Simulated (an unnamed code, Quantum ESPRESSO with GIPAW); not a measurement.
## 13C and 1H NMR of CH2O2, calculated

The task is to compute NMR shifts of CH2O2 site by site and to simulate its spectra.

Calculated with Quantum ESPRESSO with GIPAW 8.0dev (patched build); DFT, PBEsol, plane-wave PAW (pslibrary 1.0.0 recipes), scalar-relativistic, GIPAW; a patched development version of the program.

## (1) Starting point

It takes space group Pna2_1 (No. 33, orthorhombic). The conventional cell has a = 9.056 Å, b = 3.492 Å, c = 7.421 Å, α = 90.00°, β = 90.00°, γ = 90.00°. Nearest to O lie 1 H at 1.02 Å and 1 C at 1.31 Å. Nearest to O lie 1 C at 1.23 Å. Nearest to C lie 1 H at 1.11 Å and 2 O at 1.23 to 1.31 Å. H has 1 O at 1.02 Å nearest. Nearest to H lie 1 C at 1.11 Å. Farther neighbours and most contacts between anions are not listed.

The cell is a computed entry of the Materials Project; it need not be the form that is stable at ambient conditions.

This structure had its atoms relaxed beforehand (DFT, PBEsol, plane-wave PAW (pslibrary 1.0.0 recipes), Quantum ESPRESSO with GIPAW), starting from the database entry, since shieldings follow bond lengths closely.

## (2) Self-consistent run

GIPAW is a response on top of the ground state, so the wavefunctions come first. Their errors pass straight into the induced current, hence the tight threshold. No empty states are asked for: the response is solved without them. The mesh has a spacing of 0.36 Å⁻¹ at most. The PAW files were made with ld1.x from the pslibrary 1.0.0 recipes, with GIPAW reconstruction switched on.

scf.in reads:

```
&control
  calculation = 'scf'
  prefix = 'x'
  outdir = './tmp/'
  pseudo_dir = './'
/
&system
  ibrav = 0
  nat = 20
  ntyp = 3
  ecutwfc = 55
  ecutrho = 330
  nbnd = 36
/
&electrons
  conv_thr = 1.0d-10
  mixing_beta = 0.7
  electron_maxstep = 100
/
ATOMIC_SPECIES
  O 15.999 O.pbesol-n-kjpaw_psl.1.0.0-gipaw.UPF
  C 12.011 C.pbesol-n-kjpaw_psl.1.0.0-gipaw.UPF
  H 1.008 H.pbesol-kjpaw_psl.1.0.0-gipaw.UPF
CELL_PARAMETERS angstrom
  9.05634600 0.00000000 0.00000000
  0.00000000 3.49243900 0.00000000
  0.00000000 0.00000000 7.42051000
ATOMIC_POSITIONS crystal
  O 0.15001787 0.27967330 0.06449115
  O 0.84998213 0.72032670 0.56449115
  O 0.34998213 0.77967330 0.56449115
  O 0.65001787 0.22032670 0.06449115
  O 0.92191553 0.10084254 0.12447404
  O 0.07808447 0.89915746 0.62447404
  O 0.57808447 0.60084254 0.62447404
  O 0.42191553 0.39915746 0.12447404
  C 0.04605339 0.18327049 0.17866671
  C 0.95394661 0.81672951 0.67866671
  C 0.45394661 0.68327049 0.67866671
  C 0.54605339 0.31672951 0.17866671
  H 0.25134486 0.32438885 0.11942387
  H 0.74865514 0.67561115 0.61942387
  H 0.24865514 0.82438885 0.61942387
  H 0.75134486 0.17561115 0.11942387
  H 0.92403609 0.82509405 0.82395523
  H 0.07596391 0.17490595 0.32395523
  H 0.57596391 0.32509405 0.32395523
  H 0.42403609 0.67490595 0.82395523
K_POINTS automatic
  2 5 3 0 0 0
```

Run with:

```bash
mpirun -np 4 pw.x -nk 4 -in scf.in > scf.out
```

Output:

```text
using ibrav=0 with symmetry is DISCOURAGED, use correct ibrav instead

     bravais-lattice index     =            0
     lattice parameter (alat)  =      17.1140  a.u.
     unit-cell volume          =    1583.8432 (a.u.)^3
     number of atoms/cell      =           20
     number of atomic types    =            3
     number of electrons       =        72.00
     number of Kohn-Sham states=           36
     kinetic-energy cutoff     =      55.0000  Ry
     charge density cutoff     =     330.0000  Ry
     scf convergence threshold =      1.0E-10
     mixing beta               =       0.7000
     number of iterations used =            8  plain     mixing
     Exchange-correlation= SLA-PW-PSX-PSC
                           (   1   4  10   8   0   0   0)
[...]
O                 6.00    15.99900     O ( 1.00)
     C                 4.00    12.01100     C ( 1.00)
     H                 1.00     1.00800     H ( 1.00)

      4 Sym. Ops. (no inversion) found ( 3 have fractional translation)
[...]
number of k points=    12
[...]
Dense  grid:   160321 G-vectors     FFT dimensions: ( 100,  40,  90)

     Smooth grid:    87293 G-vectors     FFT dimensions: (  90,  32,  72)

     Check: negative core charge=   -0.000007

     Initial potential from superposition of free atoms

     starting charge      71.9997, renormalised to      72.0000
     Starting wfcs are   56 randomized atomic wfcs

     Self-consistent Calculation

     iteration #  1     ecut=    55.00 Ry     beta= 0.70
     Davidson diagonalization with overlap
     ethr =  1.00E-02,  avg # of iterations =  2.0

     total energy              =    -409.78781938 Ry
     estimated scf accuracy    <       2.06822242 Ry

     iteration #  2     ecut=    55.00 Ry     beta= 0.70
     Davidson diagonalization with overlap
     ethr =  2.87E-03,  avg # of iterations =  7.4

     total energy              =    -410.79849140 Ry
     estimated scf accuracy    <       1.21234898 Ry

     iteration #  3     ecut=    55.00 Ry     beta= 0.70
     Davidson diagonalization with overlap
     ethr =  1.68E-03,  avg # of iterations =  2.4

     total energy              =    -410.77268194 Ry
     estimated scf accuracy    <       0.32525492 Ry

[...]
c_bands:  2 eigenvalues not converged
     c_bands:  1 eigenvalues not converged
     c_bands: 24 eigenvalues not converged on the other pools
[...]
c_bands: 1 eigenvalues not converged on the other pools
[...]
total energy              =    -411.09167102 Ry
[...]
iteration # 45     ecut=    55.00 Ry     beta= 0.70
     Davidson diagonalization with overlap
     ethr =  4.09E-12,  avg # of iterations =  5.4

     total energy              =    -411.09167102 Ry
     estimated scf accuracy    <          1.0E-10 Ry

     iteration # 46     ecut=    55.00 Ry     beta= 0.70
     Davidson diagonalization with overlap
     ethr =  1.44E-13,  avg # of iterations = 11.4

     End of self-consistent calculation
     [one-electron energies left out]

!    total energy              =    -411.09167102 Ry
     total all-electron energy =     -1513.106752 Ry
     estimated scf accuracy    <          3.0E-11 Ry

     The total energy is the sum of the following terms:
     one-electron contribution =    -242.38922051 Ry
     hartree contribution      =     147.73026140 Ry
     xc contribution           =     -82.27001158 Ry
     ewald contribution        =    -137.15218855 Ry
     one-center paw contrib.   =     -97.01051177 Ry

     convergence has been achieved in  46 iterations
[...]
JOB DONE.
```

It took 2.9 min on 4 MPI ranks of Arm Neoverse V2, shared host; peak memory 0.83 GiB.

It converged in 46 cycles to an estimated accuracy of 3e-11 Ry, on 12 irreducible k-points.

## (3) GIPAW: job nmr

The job finds the current that a weak uniform field induces (applied as a long wave, q_gipaw) and the field that this current makes at each nucleus. On atoms with p or d valence electrons much of the paramagnetic part arises close to the nucleus, where the PAW partial waves rebuild the true states. pawproj makes the reconstruction use the PAW data sets' own projectors.

nmr.in reads:

```
&inputgipaw
  job = 'nmr'
  prefix = 'x'
  tmp_dir = './tmp/'
  restart_mode = 'from_scratch'
  verbosity = 'low'
  q_gipaw = 0.01
  spline_ps = .true.
  conv_threshold = 1.0d-11
  use_nmr_macroscopic_shape = .false.
  pawproj(1) = .true.
  pawproj(2) = .true.
  pawproj(3) = .true.
/
```

Run with:

```bash
mpirun -np 4 gipaw.x -in nmr.in > nmr.out
```

Output:

```text
[banner, memory and clock lines left out]
[a note of our patched build left out]

     Parallelizing q-star over 1 images

     IMPORTANT: XC functional enforced from input :
     Exchange-correlation= PBESOL
                           (   1   4  10   8   0   0   0)
     Any further DFT definition will be discarded
     Please, verify this is what you really want

     Check: negative core charge=   -0.000007
[...]
projs nearly linearly dependent: l=0  n1,n2= 1, 2  s=  0.99970544
[...]
alpha_pv=     42.5859 eV

     spline_ps is .false., expect some extrapolation errors

     q-space interpolation up to    66.00 Rydberg

     GIPAW job: nmr
     NMR macroscopic correction: no
[...]
Computing the magnetic susceptibility     isolve=0    ethr=  0.1000E-10
     Starting from scratch
     k-point #    1 of    12      pool #  1    cpu time:       0.6
[...]
End of magnetic susceptibility calculation

     f-sum rule (1st term):
           -67.8753          0.0000          0.0000
             0.0000        -67.7854          0.0000
             0.0000          0.0000        -67.6347

     f-sum rule (2nd term):
            -1.2981          0.0000          0.0000
             0.0000         -1.3821          0.0000
             0.0000          0.0000         -1.5334

     f-sum rule (should be   -69.1645):
           -69.1734          0.0000          0.0000
             0.0000        -69.1675          0.0000
             0.0000          0.0000        -69.1681

[... susceptibilities left out ...]
     Contributions to the NMR chemical shifts: -------------------------------

     Macroscopic shape contribution in ppm:                    0.00
             0.0000          0.0000          0.0000
             0.0000          0.0000          0.0000
             0.0000          0.0000          0.0000

     Core contribution in ppm:

     Atom  1  O   pos: (  0.150018  0.107852  0.052842)  core sigma:         270.50
     Atom  2  O   pos: (  0.849982  0.277783  0.462528)  core sigma:         270.50
     Atom  3  O   pos: (  0.349982  0.300669  0.462528)  core sigma:         270.50
     Atom  4  O   pos: (  0.650018  0.084966  0.052842)  core sigma:         270.50
     Atom  5  O   pos: (  0.921916  0.038888  0.101990)  core sigma:         270.50
     Atom  6  O   pos: (  0.078084  0.346746  0.511676)  core sigma:         270.50
     Atom  7  O   pos: (  0.578084  0.231706  0.511676)  core sigma:         270.50
     Atom  8  O   pos: (  0.421916  0.153929  0.101990)  core sigma:         270.50
     Atom  9  C   pos: (  0.046053  0.070675  0.146394)  core sigma:         199.99
     Atom 10  C   pos: (  0.953947  0.314959  0.556080)  core sigma:         199.99
     Atom 11  C   pos: (  0.453947  0.263493  0.556080)  core sigma:         199.99
     Atom 12  C   pos: (  0.546053  0.122142  0.146394)  core sigma:         199.99
     Atom 13  H   pos: (  0.251345  0.125096  0.097852)  core sigma:           0.00
     Atom 14  H   pos: (  0.748655  0.260539  0.507538)  core sigma:           0.00
     Atom 15  H   pos: (  0.248655  0.317913  0.507538)  core sigma:           0.00
     Atom 16  H   pos: (  0.751345  0.067722  0.097852)  core sigma:           0.00
     Atom 17  H   pos: (  0.924036  0.318185  0.675125)  core sigma:           0.00
     Atom 18  H   pos: (  0.075964  0.067450  0.265440)  core sigma:           0.00
     Atom 19  H   pos: (  0.575964  0.125367  0.265440)  core sigma:           0.00
     Atom 20  H   pos: (  0.424036  0.260267  0.675125)  core sigma:           0.00

     Bare contribution in ppm:

     Atom  1  O   pos: (  0.150018  0.107852  0.052842)  bare sigma:           8.64
[...]
Atom  2  O   pos: (  0.849982  0.277783  0.462528)  bare sigma:           8.64
[...]
Atom  3  O   pos: (  0.349982  0.300669  0.462528)  bare sigma:           8.64
[...]
Atom  4  O   pos: (  0.650018  0.084966  0.052842)  bare sigma:           8.64
[...]
Atom  5  O   pos: (  0.921916  0.038888  0.101990)  bare sigma:         -23.00
[...]
Atom  6  O   pos: (  0.078084  0.346746  0.511676)  bare sigma:         -23.00
[...]
Atom  7  O   pos: (  0.578084  0.231706  0.511676)  bare sigma:         -23.00
[...]
Atom  8  O   pos: (  0.421916  0.153929  0.101990)  bare sigma:         -23.00
[...]
Atom  9  C   pos: (  0.046053  0.070675  0.146394)  bare sigma:         -82.15
[...]
Atom 10  C   pos: (  0.953947  0.314959  0.556080)  bare sigma:         -82.15
[...]
Atom 11  C   pos: (  0.453947  0.263493  0.556080)  bare sigma:         -82.15
[...]
Atom 12  C   pos: (  0.546053  0.122142  0.146394)  bare sigma:         -82.15
[...]
Atom 13  H   pos: (  0.251345  0.125096  0.097852)  bare sigma:          10.52
[...]
Atom 14  H   pos: (  0.748655  0.260539  0.507538)  bare sigma:          10.52
[...]
Atom 15  H   pos: (  0.248655  0.317913  0.507538)  bare sigma:          10.52
[...]
Atom 15  H   pos: (  0.248655  0.317913  0.507538)  para_oo sigma:           0.00
[...]
Atom 16  H   pos: (  0.751345  0.067722  0.097852)  para_oo sigma:           0.00
[...]
Atom 17  H   pos: (  0.924036  0.318185  0.675125)  para_oo sigma:           0.00
[...]
Atom 18  H   pos: (  0.075964  0.067450  0.265440)  para_oo sigma:           0.00
[...]
Atom 19  H   pos: (  0.575964  0.125367  0.265440)  para_oo sigma:           0.00
[...]
Atom 20  H   pos: (  0.424036  0.260267  0.675125)  para_oo sigma:           0.00
[...]
Paramagnetic US L_R Q_R contribution in ppm:

     Atom  1  O   pos: (  0.150018  0.107852  0.052842)  para_lq sigma:        -211.02
[...]
Atom  2  O   pos: (  0.849982  0.277783  0.462528)  para_lq sigma:        -211.02
[...]
Atom  3  O   pos: (  0.349982  0.300669  0.462528)  para_lq sigma:        -211.02
[...]
Atom  4  O   pos: (  0.650018  0.084966  0.052842)  para_lq sigma:        -211.02
[...]
Atom  5  O   pos: (  0.921916  0.038888  0.101990)  para_lq sigma:        -221.14
[...]
Atom  6  O   pos: (  0.078084  0.346746  0.511676)  para_lq sigma:        -221.14
[...]
Atom  7  O   pos: (  0.578084  0.231706  0.511676)  para_lq sigma:        -221.14
[...]
Atom  8  O   pos: (  0.421916  0.153929  0.101990)  para_lq sigma:        -221.14
[...]
Atom  9  C   pos: (  0.046053  0.070675  0.146394)  para_lq sigma:         -28.80
[...]
Atom 10  C   pos: (  0.953947  0.314959  0.556080)  para_lq sigma:         -28.80
[...]
Atom 11  C   pos: (  0.453947  0.263493  0.556080)  para_lq sigma:         -28.80
[...]
Atom 12  C   pos: (  0.546053  0.122142  0.146394)  para_lq sigma:         -28.80
[...]
Atom 13  H   pos: (  0.251345  0.125096  0.097852)  para_lq sigma:           0.00
[...]
Atom 14  H   pos: (  0.748655  0.260539  0.507538)  para_lq sigma:           0.00
[...]
Atom 15  H   pos: (  0.248655  0.317913  0.507538)  para_lq sigma:           0.00
[...]
Atom 16  H   pos: (  0.751345  0.067722  0.097852)  para_lq sigma:           0.00
[...]
Atom 17  H   pos: (  0.924036  0.318185  0.675125)  para_lq sigma:           0.00
[...]
Atom 18  H   pos: (  0.075964  0.067450  0.265440)  para_lq sigma:           0.00
[...]
Atom 19  H   pos: (  0.575964  0.125367  0.265440)  para_lq sigma:           0.00
[...]
Atom 20  H   pos: (  0.424036  0.260267  0.675125)  para_lq sigma:           0.00
[...]
Total NMR chemical shifts in ppm: ---------------------------------------
     (adopting the Simpson convention for anisotropy and asymmetry)-----------

     Atom  1  O   pos: (  0.150018  0.107852  0.052842)  Total sigma:          34.60
          -109.9022        -59.5130       -146.9032
           -65.8243        162.3394        -24.0231
          -112.3401        -15.4540         51.3718

     O       1    anisotropy:   -342.28    eta:    0.2491
[...]
Atom  2  O   pos: (  0.849982  0.277783  0.462528)  Total sigma:          34.60
[... its tensor is left out ...]
     Atom  3  O   pos: (  0.349982  0.300669  0.462528)  Total sigma:          34.60
[... its tensor is left out ...]
     Atom  4  O   pos: (  0.650018  0.084966  0.052842)  Total sigma:          34.60
[... its tensor is left out ...]
     Atom  5  O   pos: (  0.921916  0.038888  0.101990)  Total sigma:         -72.64
          -260.6642       -137.2129         37.6478
          -159.1034        200.9500         42.1242
            82.7532         52.0287       -158.2025

     O       5    anisotropy:    478.60    eta:    0.6331
[...]
Atom  6  O   pos: (  0.078084  0.346746  0.511676)  Total sigma:         -72.64
[... its tensor is left out ...]
     Atom  7  O   pos: (  0.578084  0.231706  0.511676)  Total sigma:         -72.64
[... its tensor is left out ...]
     Atom  8  O   pos: (  0.421916  0.153929  0.101990)  Total sigma:         -72.64
[... its tensor is left out ...]
     Atom  9  C   pos: (  0.046053  0.070675  0.146394)  Total sigma:          -4.19
            -8.1700        -23.4154         19.9147
           -23.3181         66.4465         18.1645
            14.8822         17.8129        -70.8398

     C       9    anisotropy:    117.69    eta:    0.9115
[...]
Atom 10  C   pos: (  0.953947  0.314959  0.556080)  Total sigma:          -4.19
[... its tensor is left out ...]
     Atom 11  C   pos: (  0.453947  0.263493  0.556080)  Total sigma:          -4.19
[... its tensor is left out ...]
     Atom 12  C   pos: (  0.546053  0.122142  0.146394)  Total sigma:          -4.19
[... its tensor is left out ...]
     Atom 13  H   pos: (  0.251345  0.125096  0.097852)  Total sigma:          11.39
            25.9453          3.4257          0.8676
             4.8957          3.1919         -0.7938
             4.1484          0.7561          5.0469

     H      13    anisotropy:     23.35    eta:    0.1597
[...]
Atom 14  H   pos: (  0.748655  0.260539  0.507538)  Total sigma:          11.39
[... its tensor is left out ...]
     Atom 15  H   pos: (  0.248655  0.317913  0.507538)  Total sigma:          11.39
[... its tensor is left out ...]
     Atom 16  H   pos: (  0.751345  0.067722  0.097852)  Total sigma:          11.39
[... its tensor is left out ...]
     Atom 17  H   pos: (  0.924036  0.318185  0.675125)  Total sigma:          16.45
            16.4647          0.3211         -1.7648
             1.7766         12.0927          1.3027
            -0.6306          1.1346         20.7797

     H      17    anisotropy:     -7.24    eta:    0.9643
[...]
Atom 18  H   pos: (  0.075964  0.067450  0.265440)  Total sigma:          16.45
[... its tensor is left out ...]
     Atom 19  H   pos: (  0.575964  0.125367  0.265440)  Total sigma:          16.45
[... its tensor is left out ...]
     Atom 20  H   pos: (  0.424036  0.260267  0.675125)  Total sigma:          16.45
[... its tensor is left out ...]
```

Elapsed: 11 min, on 4 MPI ranks; peak memory 0.55 GiB; 46 min of CPU time.

The f-sum rule is met to 0.0089 of 69.2 (0.01 %). Converged shieldings require that this miss be small, but a small miss does not prove them.

From the symmetric part of each tensor, with principal values σ11 ≤ σ22 ≤ σ33: σ_iso is their mean, the span is σ33 − σ11 and the skew 3(σ_iso − σ22)/span. (gipaw.x prints an anisotropy in another convention.)

```
site  atom no.  atoms in cell  σ_iso (ppm)  span (ppm)   skew
O(1)         1              4         34.6       370.7  -0.69
O(2)         5              4        -72.6       579.6   0.30
   C         9              4         -4.2       153.5   0.07
H(1)        13              4        11.39       24.59   0.80
H(2)        17              4        16.45        9.57  -0.03
```

The macroscopic shape term is switched off. For a spherical sample the valence susceptibility of this run would add about 5 ppm to every site, a rough estimate, since the susceptibility converges slowly and lacks part of the PAW terms. Differences within the crystal don't depend on it, but shieldings of different compounds can't be compared to better than a few ppm without it.

In this run the largest span is that of O(2) (site symmetry 1), with principal values -333.2, -131.2 and 246.4 ppm. On O(1) the least shielded direction lies 5° off its short bond to H.

(Continued in part 2 of 2.)

[Banner, clock, file and message-heading lines were taken out of the pw.x and gipaw.x logs.]

[Logs are printed without paths, hosts, clocks, repeated set-up lines and the standing remarks that a program may print on its own settings, such as how far it seeks lower states.]

[Hosts, paths, dates, database ids (printed as entryN), source tags and the programs' standing remarks are cut or masked in the printed files.]

[Where no reference line passes its bar on scatter, no shift is given, so a measured shift of this compound may stand uncompared.]
